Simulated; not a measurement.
# H_i (bond centre, by F) in CaZnF4 (I4_1/a), charge +1

How does the lattice of CaZnF4 (I4_1/a) respond to H_i (bond centre, by F) at charge +1, and which states lie at the filling edge? The model is a cell of 144 host atoms with 1 H put in.

Calculated with an electronic-structure code; plane-wave PAW DFT, PBEsol; relaxation and single points of a defect supercell at fixed charge in a uniform background.

## (1) Starting point

The cell holds 145 atoms: 24 Ca, 24 Zn, 96 F and 1 H. Its edges and angles: a = 13.264 Å, b = 13.264 Å, c = 19.896 Å, α = 133.4°, β = 133.4°, γ = 68.1°. It derives from CaZnF4 (space group I4_1/a). Nearest the centre at fractional (0.292, 0.683, 0.347): H145 at 0.00 Å, Zn52 at 0.96 Å, F54 at 0.97 Å, F48 at 2.37 Å, F57 at 2.37 Å, F43 at 2.54 Å, F58 at 2.60 Å, F56 at 2.63 Å. The cell carries charge +1.

The host's dielectric constants go in as inputs: (2.43, 2.43, 2.40) for the electrons alone, (13.46, 13.46, 11.12) with the ions, from a response run on this crystal (DFPT, PBEsol) at that run's own cell.

The cell's shortest repeat is 12.4 Å.

## (2) Geometry, PBEsol

Each atom starts 0.03 Å or so off its site in a random direction. Forces are taken at the zone centre alone. The cell holds 1 electron fewer than the neutral one, with a uniform background that keeps it neutral on the whole.

qp1.relax_smeared/input.yaml reads:

```yaml
crystal:
  lattice:
    - [-2.62574484, 2.62574484, 5.49474837]
    - [2.62574484, -2.62574484, 5.49474837]
    - [2.62574484, 2.62574484, -5.49474837]
  atoms:
    - { symbol: Ca, position: [0.75, 0.25, 0.5] }
    - { symbol: Ca, position: [0.0, 0.0, 0.0] }
    - { symbol: Zn, position: [0.25, 0.75, 0.5] }
    - { symbol: Zn, position: [0.5, 0.5, 0.0] }
    - { symbol: F, position: [0.33990486, 0.92229359, 0.94007374] }
    - { symbol: F, position: [0.67229359, 0.23221985, 0.08238873] }
    - { symbol: F, position: [0.14983112, 0.58990486, 0.91761127] }
    - { symbol: F, position: [0.98221985, 0.39983112, 0.05992626] }
    - { symbol: F, position: [0.76778015, 0.85016888, 0.44007374] }
    - { symbol: F, position: [0.60016888, 0.66009514, 0.58238873] }
    - { symbol: F, position: [0.07770641, 0.01778015, 0.41761127] }
    - { symbol: F, position: [0.41009514, 0.32770641, 0.55992626] }
  supercell: [2, 2, 3]
  defects:
    - { interstitial: { symbol: H, position: [0.292424, 0.68275, 0.346653] } }
total_charge: 1
basis:
  ecutwfc: 420
  xc_grid: 2
hamiltonian:
  xc: pbesol
kpoints:
  mp_grid: { grid: [1, 1, 1] }
scf:
  occupations: { method: fermi_dirac, width: 0.01 }
  max_iter: 100
output:
  forces: true
  charged_corrections: { epsilon: [2.43, 2.43, 2.4], static_epsilon: [13.46, 13.46, 11.12] }
relax:
  f_tol: 0.01
  max_steps: 80
  random_displacement: { amplitude: 0.03, seed: 7 }
checkpoint:
  write: "../qp1.relax_smeared.run"
  compress: false
  write_wavefunctions: true
  write_every: 100000
```

Run with:

```
$ dft run input.yaml --threads 4 --pin off --max-ram 15073MiB --backend cpu --events-out ev --progress --plain --runs-dir out
```

Numbers of over 12 decimals in the logs are rounded to 6 here.

The program printed:

```text
[... repeated set-up lines and file paths are left out, and long positions are rounded to six places ...]
Engine: dft, aarch64-unknown-linux-gnu
Pseudopotentials: kind: paw
Pseudopotential: Ca, paw, valence charge 10, recommended cutoff 420 eV (normal), Ca.paw
Pseudopotential: Zn, paw, valence charge 12, recommended cutoff 420 eV (normal), Zn.paw
Pseudopotential: F, paw, valence charge 7, recommended cutoff 420 eV (normal), F.paw
Pseudopotential: H, paw, valence charge 1, recommended cutoff 420 eV (normal), H.paw
Functional definition: PBEsol
  exchange = pbesol_x
  correlation = pbesol_c
Crystal: 145 atoms, lattice volume = 1818.420 Å³
Basis set: ecut = 420 eV, 35603 PW (Γ), exchange–correlation on 180×180×270 points (8 copies of the dense FFT grid, shifted against one another)
Bands: 745, of which v1, the nominal top of the filled ones, is band 600 counted from 1 (599 counted from 0)
Symmetry: 1 space group operations
k-points: 1
Non-local potential: Ca, projectors of the file, l = 0: 3, l = 1: 2, l = 2: 2
Non-local potential: Zn, projectors of the file, l = 0: 2, l = 1: 2, l = 2: 3, l = 3: 1
Non-local potential: F, projectors of the file, l = 0: 2, l = 1: 2, l = 2: 1
Non-local potential: H, projectors of the file, l = 0: 2, l = 1: 1
PAW form: soft (Blöchl's): semilocal exchange-correlation on the pseudo side does not see the compensation charge
PAW frozen core: Ca, regenerated for the run's functional, and the local potential with it (the file was generated under x = pbe(κ = 0.804, μ = 0.219515), c = pbe(β = 0.066725))
PAW frozen core: Zn, regenerated for the run's functional, and the local potential with it (the file was generated under x = pbe(κ = 0.804, μ = 0.219515), c = pbe(β = 0.066725))
PAW frozen core: F, regenerated for the run's functional, and the local potential with it (the file was generated under x = pbe(κ = 0.804, μ = 0.219515), c = pbe(β = 0.066725))
PAW one-centre angular grid: Ca, 110 points (default); XC on 64 Gauss nodes
PAW one-centre angular grid: Zn, 590 points (default); XC on 64 Gauss nodes
PAW one-centre angular grid: F, 110 points (default); XC on 64 Gauss nodes
PAW one-centre angular grid: H, 110 points (default); XC on 64 Gauss nodes
Initial density: superposition of atomic densities (neutral atoms scaled as one to the charged cell's electrons: chi_scale 0, normalization atom), corrected by the library's trained network
Initial wavefunctions: pseudopotential atomic-orbital guess
Functional: x = pbesol(κ = 0.804, μ = 0.123457), c = pbesol(β = 0.046)
SCF iter   1: F=—  HF=-198826.681336 eV  |F-HF|=—  |Δ(HF+E_count)|=         —  Δρ=1.44e-2  dr2=3.08e0  ethr=1.77e-3  ⟨swp⟩=6.0  Hψ=3190  notcnv=0  defer=122
preconditioner: auto → Resta (q_TF=auto, 2.546 Å⁻¹)  ε∞=4.3  [insulator: Δε(μ)=4.428 eV  Ē_g=16.189 eV  σ=0.010 eV  W_gap=1.00  n_scr=490 (ndim 8)  ℏωp=29.6 eV  f_vac=0.095  D(μ)=0.00/eV (n_scr^D=0)  ε∞_Penn≈4.3]
SCF iter   2: F=—  HF=-198825.828823 eV  |F-HF|=—  |Δ(HF+E_count)|=   8.53e-1  Δρ=3.34e-3  dr2=4.34e-1  ethr=2.57e-4  ⟨swp⟩=3.0  Hψ=1442  notcnv=0  defer=137
SCF iter   3: F=—  HF=-198825.728897 eV  |F-HF|=—  |Δ(HF+E_count)|=   9.99e-2  Δρ=1.75e-3  dr2=1.87e-1  ethr=3.62e-5  ⟨swp⟩=3.0  Hψ=1442  notcnv=0  defer=137
SCF iter   4: F=—  HF=-198825.656483 eV  |F-HF|=—  |Δ(HF+E_count)|=   7.24e-2  Δρ=8.55e-4  dr2=1.24e-2  ethr=1.56e-5  ⟨swp⟩=5.0  Hψ=1617  notcnv=0  defer=137
SCF iter   5: F=—  HF=-198825.652094 eV  |F-HF|=—  |Δ(HF+E_count)|=   4.39e-3  Δρ=3.97e-4  dr2=2.52e-3  ethr=1.03e-6  ⟨swp⟩=2.0  Hψ=1441  notcnv=0  defer=137
SCF iter   6: F=—  HF=-198825.651224 eV  |F-HF|=—  |Δ(HF+E_count)|=   8.70e-4  Δρ=1.56e-4  dr2=4.04e-4  ethr=2.10e-7  ⟨swp⟩=2.0  Hψ=1185  notcnv=0  defer=137
SCF iter   7: F=—  HF=-198825.650931 eV  |F-HF|=—  |Δ(HF+E_count)|=   2.94e-4  Δρ=8.91e-5  dr2=9.35e-5  ethr=3.37e-8  ⟨swp⟩=3.0  Hψ=1189  notcnv=0  defer=137
SCF iter   8: F=—  HF=-198825.650923 eV  |F-HF|=—  |Δ(HF+E_count)|=   7.26e-6  Δρ=1.73e-5  dr2=4.16e-6  ethr=7.80e-9  ⟨swp⟩=3.0  Hψ=1189  notcnv=0  defer=137
SCF iter   9: F=-198825.650928 eV  HF=-198825.650928 eV  |F-HF|=3.20e-7  |Δ(HF+E_count)|=   5.14e-6  Δρ=9.74e-6  dr2=1.24e-6  ethr=2.08e-10  ⟨swp⟩=4.0  Hψ=2130  notcnv=0
SCF 1 converged in 9 iterations: F = -198825.650928 eV  dr2 = 1.24e-6
  greatest PAW one-centre occupation: 0.996 electrons in one spin orbital (limit 2), on the Ca atom at site 84 (counted from 0), in its partial waves of l = 0
relax step   1: F+E_penalty+E_count = -198825.65092809 eV  Δ(F+E_penalty+E_count) = +0.000e0 eV  max|allowed force component| = 2.309e1 eV/Å  Δτ_max = 0.0000 Å  (9 SCF iters, dr2 threshold 2.50e-6 eV, accepted)
[... the SCF cycles and remarks between the steps are left out from here to the last step ...]
relax step   2: F+E_penalty+E_count = -198830.49522668 eV  Δ(F+E_penalty+E_count) = -4.844e0 eV  max|allowed force component| = 1.090e1 eV/Å  Δτ_max = 0.1777 Å  (7 SCF iters, dr2 threshold 1.00e-4 eV, accepted)
relax step   3: F+E_penalty+E_count = -198832.77262660 eV  Δ(F+E_penalty+E_count) = -2.277e0 eV  max|allowed force component| = 4.500e0 eV/Å  Δτ_max = 0.1839 Å  (7 SCF iters, dr2 threshold 1.00e-4 eV, accepted)
relax step   4: F+E_penalty+E_count = -198833.85422467 eV  Δ(F+E_penalty+E_count) = -1.082e0 eV  max|allowed force component| = 1.893e0 eV/Å  Δτ_max = 0.1929 Å  (7 SCF iters, dr2 threshold 1.00e-4 eV, accepted)
relax step   5: F+E_penalty+E_count = -198834.27754363 eV  Δ(F+E_penalty+E_count) = -4.233e-1 eV  max|allowed force component| = 1.081e0 eV/Å  Δτ_max = 0.2000 Å  (7 SCF iters, dr2 threshold 1.00e-4 eV, accepted)
relax step   6: F+E_penalty+E_count = -198834.53031693 eV  Δ(F+E_penalty+E_count) = -2.528e-1 eV  max|allowed force component| = 1.364e0 eV/Å  Δτ_max = 0.2000 Å  (6 SCF iters, dr2 threshold 1.00e-4 eV, accepted)
relax step   7: F+E_penalty+E_count = -198834.73082581 eV  Δ(F+E_penalty+E_count) = -2.005e-1 eV  max|allowed force component| = 1.236e0 eV/Å  Δτ_max = 0.1932 Å  (6 SCF iters, dr2 threshold 1.00e-4 eV, accepted)
relax step   8: F+E_penalty+E_count = -198834.88965025 eV  Δ(F+E_penalty+E_count) = -1.588e-1 eV  max|allowed force component| = 1.405e0 eV/Å  Δτ_max = 0.1950 Å  (6 SCF iters, dr2 threshold 1.00e-4 eV, accepted)
relax step   9: F+E_penalty+E_count = -198835.03473257 eV  Δ(F+E_penalty+E_count) = -1.451e-1 eV  max|allowed force component| = 1.074e0 eV/Å  Δτ_max = 0.1946 Å  (6 SCF iters, dr2 threshold 1.00e-4 eV, accepted)
relax step  10: F+E_penalty+E_count = -198835.14264091 eV  Δ(F+E_penalty+E_count) = -1.079e-1 eV  max|allowed force component| = 3.685e-1 eV/Å  Δτ_max = 0.2000 Å  (6 SCF iters, dr2 threshold 1.00e-4 eV, accepted)
relax step  11: F+E_penalty+E_count = -198835.21148585 eV  Δ(F+E_penalty+E_count) = -6.884e-2 eV  max|allowed force component| = 3.054e-1 eV/Å  Δτ_max = 0.1709 Å  (7 SCF iters, dr2 threshold 1.60e-5 eV, accepted)
relax step  12: F+E_penalty+E_count = -198835.32679912 eV  Δ(F+E_penalty+E_count) = -1.153e-1 eV  max|allowed force component| = 3.655e-1 eV/Å  Δτ_max = 0.1941 Å  (7 SCF iters, dr2 threshold 1.10e-5 eV, accepted)
relax step  13: F+E_penalty+E_count = -198835.41856326 eV  Δ(F+E_penalty+E_count) = -9.176e-2 eV  max|allowed force component| = 3.722e-1 eV/Å  Δτ_max = 0.1945 Å  (6 SCF iters, dr2 threshold 9.18e-5 eV, accepted)
relax step  14: F+E_penalty+E_count = -198835.46625834 eV  Δ(F+E_penalty+E_count) = -4.770e-2 eV  max|allowed force component| = 2.667e-1 eV/Å  Δτ_max = 0.2000 Å  (6 SCF iters, dr2 threshold 1.00e-4 eV, accepted)
relax step  15: F+E_penalty+E_count = -198835.46842657 eV  Δ(F+E_penalty+E_count) = -2.168e-3 eV  max|allowed force component| = 2.250e-1 eV/Å  Δτ_max = 0.0074 Å  (4 SCF iters, dr2 threshold 3.65e-5 eV, accepted)
relax step  16: F+E_penalty+E_count = -198835.42823732 eV  Δ(F+E_penalty+E_count) = +4.019e-2 eV  max|allowed force component| = 5.671e-1 eV/Å  Δτ_max = 0.1984 Å  (7 SCF iters, dr2 threshold 2.60e-5 eV, rejected (line search))
relax step  17: F+E_penalty+E_count = -198835.47262883 eV  Δ(F+E_penalty+E_count) = -4.202e-3 eV  max|allowed force component| = 3.994e-1 eV/Å  Δτ_max = 0.0992 Å  (10 SCF iters, accepted)
relax step  18: F+E_penalty+E_count = -198835.48762167 eV  Δ(F+E_penalty+E_count) = -1.499e-2 eV  max|allowed force component| = 5.823e-2 eV/Å  Δτ_max = 0.0523 Å  (6 SCF iters, dr2 threshold 1.00e-4 eV, accepted)
relax step  19: F+E_penalty+E_count = -198835.48763223 eV  Δ(F+E_penalty+E_count) = -1.056e-5 eV  max|allowed force component| = 5.824e-2 eV/Å  Δτ_max = 0.0000 Å  (5 SCF iters, accepted)
relax step  20: F+E_penalty+E_count = -198835.48926126 eV  Δ(F+E_penalty+E_count) = -1.629e-3 eV  max|allowed force component| = 1.548e-1 eV/Å  Δτ_max = 0.0689 Å  (9 SCF iters, dr2 threshold 2.12e-7 eV, accepted)
relax step  21: F+E_penalty+E_count = -198835.49118152 eV  Δ(F+E_penalty+E_count) = -1.920e-3 eV  max|allowed force component| = 6.321e-2 eV/Å  Δτ_max = 0.0298 Å  (5 SCF iters, dr2 threshold 2.40e-5 eV, accepted)
relax step  22: F+E_penalty+E_count = -198835.49165705 eV  Δ(F+E_penalty+E_count) = -4.755e-4 eV  max|allowed force component| = 1.937e-2 eV/Å  Δτ_max = 0.0110 Å  (7 SCF iters, dr2 threshold 6.66e-7 eV, accepted)
SCF iter   1: F=—  HF=-198835.492780 eV  |F-HF|=—  |Δ(HF+E_count)|=         —  Δρ=3.92e-4  dr2=1.26e-3  ethr=9.31e-7  ⟨swp⟩=5.0  Hψ=1794  notcnv=0  defer=138
SCF iter   2: F=—  HF=-198835.492273 eV  |F-HF|=—  |Δ(HF+E_count)|=   5.07e-4  Δρ=1.78e-4  dr2=2.44e-4  ethr=1.05e-7  ⟨swp⟩=3.0  Hψ=1241  notcnv=0  defer=138
SCF iter   3: F=—  HF=-198835.492173 eV  |F-HF|=—  |Δ(HF+E_count)|=   9.92e-5  Δρ=2.89e-5  dr2=8.77e-6  ethr=2.03e-8  ⟨swp⟩=3.0  Hψ=1272  notcnv=0  defer=138
SCF iter   4: F=—  HF=-198835.491837 eV  |F-HF|=—  |Δ(HF+E_count)|=   3.37e-4  Δρ=1.36e-5  dr2=2.10e-6  ethr=7.31e-10  ⟨swp⟩=3.0  Hψ=1416  notcnv=0  defer=138
SCF iter   5: F=—  HF=-198835.491837 eV  |F-HF|=—  |Δ(HF+E_count)|=   7.89e-9  Δρ=5.84e-6  dr2=3.69e-7  ethr=1.75e-10  ⟨swp⟩=2.0  Hψ=1183  notcnv=0  defer=138
SCF iter   6: F=-198835.491837 eV  HF=-198835.491837 eV  |F-HF|=9.09e-8  |Δ(HF+E_count)|=   3.29e-8  Δρ=2.62e-6  dr2=8.94e-8  ethr=8.33e-12  ⟨swp⟩=5.0  Hψ=2360  notcnv=0
SCF 23 converged in 6 iterations: F = -198835.491837 eV  dr2 = 8.94e-8
relax step  23: F+E_penalty+E_count = -198835.49183670 eV  Δ(F+E_penalty+E_count) = -1.796e-4 eV  max|allowed force component| = 6.531e-3 eV/Å  Δτ_max = 0.0061 Å  (6 SCF iters, accepted)
NSCF: frozen V_eff on 1 k-points
the band table was solved once a step of the walk had ended and its energy, with any forces and stress, was formed, with the checks that follow a solve (2612 applications of the Hamiltonian). They found nothing against the state; [...]
SCF converged after 6 iterations
Free energy (F): -198835.491837 eV
Harris-Foulkes:  -198835.491837 eV  (|F-HF|=9.09e-8)
Internal energy: -198835.491837 eV  (E = F + TS)
E sigma→0 (E₀):  -198835.491837 eV
Fermi energy:    5.783991 eV
--- Per-component energies (eV) ---
  E_band       = -5870.103086
  E_kinetic    = 29629.439417
  E_local      = -112684.430816  (includes V_loc(G=0)·N_el)
  E_nonlocal   = 23627.136015
  E_hartree    = 43163.203876
  E_xc         = -14038.381257
  E_vxc        = -15053.570667  (∫ρ·V_xc dr)
  E_paw        = -81855.155920  (= ΣΔE_a)
  E_vpaw       = -17715.281629  (= ΣTr[D̂ρ^β])
  E_aug_tail   = 0.187644  (compensation charges beyond the density's cutoff)
  E_ewald      = -86703.552869
  E_core_change = 26.062075  (= ΣΔE_core)
  E_smearing   = -0.000000  (= −TS)
  E_closure    = -0.000000  (closes the sum)
  E_deformation_potential = 13.614442  (in the stress; not in F)
  Σ components = -198835.491837   (vs F -198835.491837, Δ=0.00e0)
--- Forces (eV/Å), atoms counted from 1 ---
  atom   1  Ca    -0.00004247     0.00027245     0.00004832
  atom   2  Ca     0.00043045     0.00064300    -0.00132754
  [... 40 atoms left out ...]
  atom  43  F      0.00061145     0.00055642     0.00132799
  [... 3 atoms left out ...]
  atom  47  F     -0.00127213     0.00140452    -0.00168618
  atom  48  F     -0.00477363    -0.00226582     0.00112677
  [... 3 atoms left out ...]
  atom  52  Zn     0.00323028    -0.00146512     0.00032421
  [... 1 atom left out ...]
  atom  54  F      0.00233021     0.00415147     0.00495352
  [... 1 atom left out ...]
  atom  56  F     -0.00041718    -0.00013137    -0.00026041
  atom  57  F      0.00110913     0.00040170    -0.00146213
  atom  58  F     -0.00552408     0.00611463    -0.00151820
  [... 63 atoms left out ...]
  atom 122  Ca    -0.00075881    -0.00035114     0.00048310
  [... 22 atoms left out ...]
  atom 145  H      0.00141681    -0.00653158    -0.00447523
  max |Σ_I F_I| component: 2.14e-4 eV/Å
--- Charged-cell corrections in eV (Makov–Payne, q = +1.000 e, ε = [13.460, 13.460, 11.120]) ---
  F (periodic)     = -198835.491837  (uncorrected; the corrections below are reported, never added to it)
  E_corr1          = +0.134407  (monopole, q²α_M/2ε̄L, of the cell on which ε is isotropic)
  F Makov-Payne    = -198835.357430  (F + E_corr1; no measured alignment; for a localised charge, not one spread in a band: unchecked)
  no potential alignment in this run, which stands beside a crystal: run the host's input off dft write-host-input, and read the two finished runs by dft place-levels (neither reads a slab, a wire or a sheet, whose cell leaves a vacuum)
--- Band table (eV) ---
  k-point 0: bands = ["-33.0395", "-33.0102", "-32.8584", "-32.7871", [... 737 left out ...] "13.8714", "13.8842", "13.8931", "13.9034"]
--- Relaxed structure (23 steps of the walk, 22 accepted, 0 SCFs on fresh bases) ---
  F+E_penalty+E_count = -198835.49183670 eV   max|allowed force component| = 6.531e-3 eV/Å
  atoms:
    - { symbol: Ca, position: [0.372711, 0.130382, 0.167985] }
    - { symbol: Ca, position: [-0.000855, -0.001017, -0.001689] }
    [... 40 atoms left out ...]
    - { symbol: F, position: [0.072310, 0.795309, 0.299887] }
    [... 3 atoms left out ...]
    - { symbol: F, position: [0.032666, 0.501338, 0.130394] }
    - { symbol: F, position: [0.204094, 0.646465, 0.173291] }
    [... 3 atoms left out ...]
    - { symbol: Zn, position: [0.240905, 0.782468, 0.319989] }
    [... 1 atom left out ...]
    - { symbol: F, position: [0.310994, 0.661120, 0.375149] }
    [... 1 atom left out ...]
    - { symbol: F, position: [0.479868, 0.704727, 0.352632] }
    - { symbol: F, position: [0.382550, 0.933849, 0.485577] }
    - { symbol: F, position: [0.289483, 0.825074, 0.520198] }
    [... 63 atoms left out ...]
    - { symbol: Ca, position: [0.500198, 0.501614, 0.332058] }
    [... 22 atoms left out ...]
    - { symbol: H, position: [0.291434, 0.745111, 0.439932] }
```

Elapsed: 26 min, on 4 threads of Arm Neoverse N1, shared host; peak memory 4.4 GiB.

Step by step (22 of 23):

```tsv
step	energy less that of the first step (eV)	largest force component (eV/Å)
1	0.0000	23.0907
2	-4.8443	10.8957
3	-7.1217	4.4995
4	-8.2033	1.8928
5	-8.6266	1.0808
6	-8.8794	1.3637
7	-9.0799	1.2357
8	-9.2387	1.4048
9	-9.3838	1.0736
10	-9.4917	0.3685
11	-9.5606	0.3054
13	-9.7676	0.3722
14	-9.8153	0.2667
15	-9.8175	0.2250
16	-9.7773	0.5671
17	-9.8217	0.3994
18	-9.8367	0.0582
19	-9.8367	0.0582
20	-9.8383	0.1548
21	-9.8403	0.0632
22	-9.8407	0.0194
23	-9.8409	0.0065
```

Relaxation step 16 was tried and not accepted.

The atoms that moved most (Å, from the sites as typed, ahead of the random displacement):

```tsv
atom	dx	dy	dz	length
H145	1.067	0.402	-0.864	1.430
Zn52	0.112	-0.324	0.476	0.586
F54	0.481	-0.256	-0.019	0.545
Zn51	0.091	-0.151	-0.171	0.245
Ca49	-0.008	0.163	-0.173	0.238
F41	-0.192	0.076	0.011	0.207
F129	-0.151	0.099	0.083	0.199
F48	-0.192	-0.019	0.018	0.194
```

The largest force component ends at 0.0065 eV/Å, within the tolerance of 0.01 eV/Å. The energy fell by 9.84 eV, counted from the randomly displaced start.

Neighbours of H145 at the end:

```tsv
atom	distance (Å)
F54	1.114
F58	1.178
Zn52	2.360
Ca49	2.392
F57	2.486
F43	2.577
F127	2.755
Zn51	2.908
Ca98	2.965
F5	2.966
```

Among the atoms that came to bonding distance: F58–H145 1.18 Å (from 2.60).

(Part 1 of 2 ends here.)

[Logs are printed without paths, hosts, clocks, repeated set-up lines and the standing remarks that a program may print on its own settings, such as how far it seeks lower states.]

[Hosts, paths, dates, database ids (printed as entryN), source tags and the programs' standing remarks are cut or masked in the printed files.]

[A defect's name tells the site on which it was built; relaxed atoms can leave that site.]

[For some hosts the program warned that the k-mesh of the response run may be too coarse for force constants and the static dielectric constant; such warnings are not shown here.]
